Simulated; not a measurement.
# The vacancy V_P in GaP (F-43m) at charge +3, part 2 of 2

One charge state (+3) of a vacancy in GaP (F-43m), run in a cell of 54 host atoms with 1 P taken out.

Plane-wave PAW DFT, r2SCAN and HSE06; relaxation and single points of a defect supercell at fixed charge in a uniform background.

So far: Set-up; Geometry, r2SCAN.

**3. Single point on the relaxed structure**

Level of this step: plane-wave PAW DFT, r2SCAN; single point of a supercell at fixed charge in a uniform background; PAW set soft_1.

This run also reports how far each state near the gap is spread.

The input, qp3.semi/input.yaml:

```yaml
crystal:
  checkpoint: "../qp3.relax.run"
  host: checkpoint
total_charge: 3
basis:
  ecutwfc: 500
  xc_grid: 2
hamiltonian:
  xc: r2scan
  pseudopotentials: { kind: paw, paw: { folder: soft_1 } }
kpoints:
  mp_grid: { grid: [2, 2, 2], shift: [0.5, 0.5, 0.5] }
scf:
  occupations: { method: fixed }
  max_iter: 80
output:
  forces: true
  charged_corrections:
    epsilon: 10.68
    static_epsilon: 12.72
    defect_position: [0.583333, 0.583333, 0.25]
  eigenvalues: true
  eigenstates: { localisation: true }
checkpoint:
  read: "../qp3.relax.run"
  write: "../qp3.semi.run"
  compress: false
  write_wavefunctions: false
  write_every: 100000
```

On the command line:

```sh
dft run input.yaml --threads 32 --pin off --max-ram 84787MiB --backend cuda --events-out ev --progress --plain --runs-dir out --max-vram 78GiB
```

Numbers of over 12 decimals in the logs are rounded to 6 here.

Output:

```text
[...]
crystal.checkpoint: the structure is that of <dir>, a `relax` run, at its step 6: its result, under r2scan at a charge of 3 e; 53 atoms read, 0 with a starting moment; crystal.structure_sha256 for this input is
[...]
device memory: the entry about to start is reckoned to put 14.4 GiB on a device that reports 151.5 GiB free (of which the cap on the GPU budget leaves the run 78.0 GiB)
GPU FFT provider: cuFFT
GPU libraries: cuBLAS 13.8.1, cuFFT 12.4.0, cuSOLVER 12.3.2
GPU matrix products: emulated (plane waves: as basis.precision tells), large ones in fixed point in workspaces of 1.00 GiB
Crystal: 53 atoms, lattice volume = 1093.658 Å³
Basis set: ecut = 500 eV, 27725 PW (Γ), exchange–correlation on 180×180×180 points (8 copies of the dense FFT grid, shifted against one another)
Bands: 292, of which v1, the nominal top of the filled ones, is band 239 counted from 1 (238 counted from 0)
Symmetry: 1 space group operations
[...]
k-points: 4 of 8 (time reversal used)
[...]
Stability of the state it starts from, as read at its close in the unpolarized treatment: not read negative (Ritz values of 1 − χ₀K, real part plus size of imaginary part, from 0.97 to 1.2, by its mixing steps under no symmetry)
[...]
GPU buffer pool allocated for 729000 grid points (all kernels)
GPU transforms: local potential and band sums: pruned to the plane-wave sphere, on 90×90×90
[...]
SCF iter   1: F=—  HF=-122121.982518 eV  |Δ(HF+E_count)|=         —  Δρ=5.99e-7  dr2=9.71e-9  dr2_τ=2.66e-11  Hψ=2876
[...]
SCF iter   2: F=-122121.982518 eV  HF=-122121.982518 eV  |Δ(HF+E_count)|=   3.58e-9  Δρ=4.14e-7  dr2=5.39e-9  dr2_τ=1.20e-11  Hψ=2140
SCF 1 converged in 2 iterations: F = -122121.982518 eV  dr2 = 5.39e-9
[...]
SCF converged after 2 iterations
Free energy (F): -122121.982518 eV
[...]
Internal energy: -122121.982518 eV  (E = F + TS)
E sigma→0 (E₀):  -122121.982518 eV
Fermi energy:    6.457567 eV
[...]
--- Forces (eV/Å), atoms counted from 1 ---
  atom   1  Ga    -0.00000158     0.00060269    -0.00087315
  atom   2  P     -0.00118832     0.00168963    -0.00185900
  [... 4 atoms left out ...]
  [... 47 more lines of this table ...]
  max |Σ_I F_I| component: 2.99e-4 eV/Å
--- Charged-cell corrections in eV (Makov–Payne, q = +3.000 e, ε = 10.680 of the electrons, 12.720 with the ions) ---
[...]
E_corr1          = +1.700874  (monopole, q²α_M/2εL)
  F Makov-Payne    = n/a  (the rows are of the electrons' constant alone; dft place-levels tells what screens the charge)
[...]
--- Band table (eV) ---
[...]
```

It took 3 s on 1 × NVIDIA GB200 with 32 threads of Arm Neoverse V2, shared host; peak memory 2 GiB; 29 s of CPU time.

States next to the filling edge at the first k-point, on the run's own zero (eigenstates.tsv). The participation number counts the atoms that a state is spread over, of 53; bands count from 0.

```csv
spin,band,energy (eV),occupation,participation,largest share on,share
both,233,5.749,2.00,36.3,P51,0.05
both,234,5.776,2.00,36.9,P14,0.04
both,235,5.934,2.00,41.7,P51,0.04
both,236,5.934,2.00,41.7,P51,0.04
both,237,6.457,2.00,35.8,P4,0.05
both,238,6.458,2.00,35.8,P18,0.05
both,239,7.256,0.00,10.9,Ga32,0.15
both,240,8.498,0.00,15.5,Ga50,0.21
both,241,8.729,0.00,29.6,Ga48,0.12
both,242,8.730,0.00,29.7,Ga32,0.11
both,243,8.752,0.00,41.7,P6,0.04
```

Under r2SCAN at the first k-point of a 2×2×2 shifted mesh, the highest filled state is spread over 36 of 53 atoms, and the lowest empty one, 0.80 eV above it, is spread over 11 of 53 atoms.

**4. Levels and charges at this geometry, HSE06**

Exact exchange opens the gap and lessens the self-interaction that spreads bound carriers; this run is a single point, since a relaxation would cost many times more. This run also reports how far each state near the gap is spread.

qp3.hybm/input.yaml, as its differences from qp3.semi/input.yaml of step 3:

```diff
@@ -5,6 +5,6 @@
 basis:
-  ecutwfc: 500
+  ecutwfc: 420
   xc_grid: 2
 hamiltonian:
-  xc: r2scan
+  xc: hse06
   pseudopotentials: { kind: paw, paw: { folder: soft_1 } }
@@ -24,4 +24,3 @@
 checkpoint:
-  read: "../qp3.relax.run"
-  write: "../qp3.semi.run"
+  write: "../qp3.hybm.run"
   compress: false
```

Output:

```text
[...]
davidson cushion auto → on  (no smearing: the cushion is to keep the highest requested band from converging to the state above it; pin scf.eigensolver.cushion to override)
[...]
Crystal: 53 atoms, lattice volume = 1093.658 Å³
Basis set: ecut = 420 eV, 21331 PW (Γ), exchange–correlation on 160×160×160 points (8 copies of the dense FFT grid, shifted against one another)
Bands: 292, of which v1, the nominal top of the filled ones, is band 239 counted from 1 (238 counted from 0)
Symmetry: 1 space group operations
[...]
k-points: 4 of 8 (time reversal used)
[...]
SCF iter   1: F=—  HF=-121837.260684 eV  |Δ(HF+E_count)|=         —  Δρ=5.79e-2  dr2=2.57e1  Hψ=3642
[...]
SCF iter   2: F=—  HF=-121831.994189 eV  |Δ(HF+E_count)|=    5.27e0  Δρ=2.27e-2  dr2=5.78e0  Hψ=3486
[...]
SCF 3 converged in 7 iterations: F = -121858.601848 eV  dr2 = 1.94e-8
[...]
hybrid outer 2: dexx = +2.868e-5 eV, tail = 6.65e-7 eV, Δε = 3.24e-3 eV (about 9.81e-5 eV left of the loop's levels), ΔF = 5.11e-3 eV/Å (tail 8.92e-4)
hybrid SCF converged: 2 outer / 15 inner (+10 warm-up), last move |dexx| = 2.87e-5 eV, tail = 6.65e-7 eV
Stability not checked: this state was not tested for a lower state beside it, because the functional holds exact exchange (a hybrid, or Hartree-Fock), whose exchange loop this test does not read (fock_operator; see scf.lower_state_search)
Free energy (F): -121858.601842 eV
[...]
Internal energy: -121858.601842 eV  (E = F + TS)
E sigma→0 (E₀):  -121858.601842 eV
Fermi energy:    6.212899 eV
[...]
--- Forces (eV/Å), atoms counted from 1 ---
  atom   1  Ga     0.00227148     0.00290868    -0.00222299
  atom   2  P     -0.00240285     0.00054797    -0.00154546
  [... 4 atoms left out ...]
  [... 47 more lines of this table ...]
  max |Σ_I F_I| component: 3.24e-4 eV/Å
[...]
E_corr1          = +1.700874  (monopole, q²α_M/2εL)
[...]
--- Band table (eV) ---
[...]
```

Run time: 22 s. Hardware: 1 × NVIDIA GB200 with 32 threads; peak memory 4.2 GiB.

The column dr2 measures how far the density is from self-consistency, as an energy; F and HF (Harris–Foulkes) agree once it is small.

Under HSE06 at a 2×2×2 shifted mesh the largest force component on this structure is 0.02 eV/Å.

Under HSE06 at the first k-point of a 2×2×2 shifted mesh, the highest filled state is spread over 36 of 53 atoms, and the lowest empty one, 1.28 eV above it, is spread over 11 of 53 atoms.

From the caveats of place-levels on the HSE06 run of this state at a 2×2×2 shifted mesh, each cut to its opening words:

- charge +3: how wide its charge is, is not read beside other atoms or cores, and a band state would take no correction
- charge +3: its alignment with the host at atomic sites is doubtful: the mean over the far sites moves by -0.1477 eV from their farther parts to their nearer, more than [...]

**5. Outcome**

| Property | Result |
| --- | --- |
| charge | +3 |
| total moment | none, the run has no spin polarisation |
| energy gained in the first finished relaxation of this state as set up | 2.19 eV, from the randomly displaced start |
| largest displacement from the ideal sites (r2SCAN) | 0.51 Å |
| atoms nearest to the centre (r2SCAN) | Ga 2.86, Ga 2.86, Ga 2.87, Ga 2.87, P 3.87, P 3.87, P 3.87, P 3.87, P 3.88, P 3.88, P 3.88, P 3.88, P 3.88, P 3.88 Å |
| correction by place-levels, image charge and alignment (HSE06) | 0.70 eV |
| highest filled state at the first k-point (r2SCAN, 2×2×2 shifted mesh) | spread over 36 of 53 atoms |
| lowest empty state at the first k-point (r2SCAN, 2×2×2 shifted mesh) | 0.80 eV above it, spread over 11 of 53 atoms |
| highest filled state at the first k-point (HSE06, 2×2×2 shifted mesh) | spread over 36 of 53 atoms |
| lowest empty state at the first k-point (HSE06, 2×2×2 shifted mesh) | 1.28 eV above it, spread over 11 of 53 atoms |

At charge +3 the cell relaxes by 2.19 eV from its start (a figure that depends in part on that start) in its first finished relaxation; after the last one (r2SCAN) atoms stand up to 0.51 Å from the ideal sites; at the first k-point (r2SCAN, 2×2×2 shifted mesh) the highest filled state is spread over 36 of 53 atoms and the lowest empty one lies 0.80 eV above it. place-levels (HSE06) holds charge +3 at 0 μB, and puts (+3/+2) at 0.20 eV (no change of the lowest state) above the valence top, with a gap of 2.29 eV. The energy fell by 2.189 eV from the randomly displaced start; against the sites as typed, Ga48 ends farthest off, by 0.51 Å, once the mean shift is taken out. Keep in mind (r2SCAN results): r2SCAN makes the gap too small and tends to spread out bound carriers.

[Logs are printed without paths, hosts, clocks, repeated set-up lines and the standing remarks that a program may print on its own settings, such as how far it seeks lower states.]

[Hosts, paths, dates, database ids (printed as entryN), source tags and the programs' standing remarks are cut or masked in the printed files.]

[A defect's name tells the site on which it was built; relaxed atoms can leave that site.]

[For some hosts the program warned that the k-mesh of the response run may be too coarse for force constants and the static dielectric constant; such warnings are not shown here.]
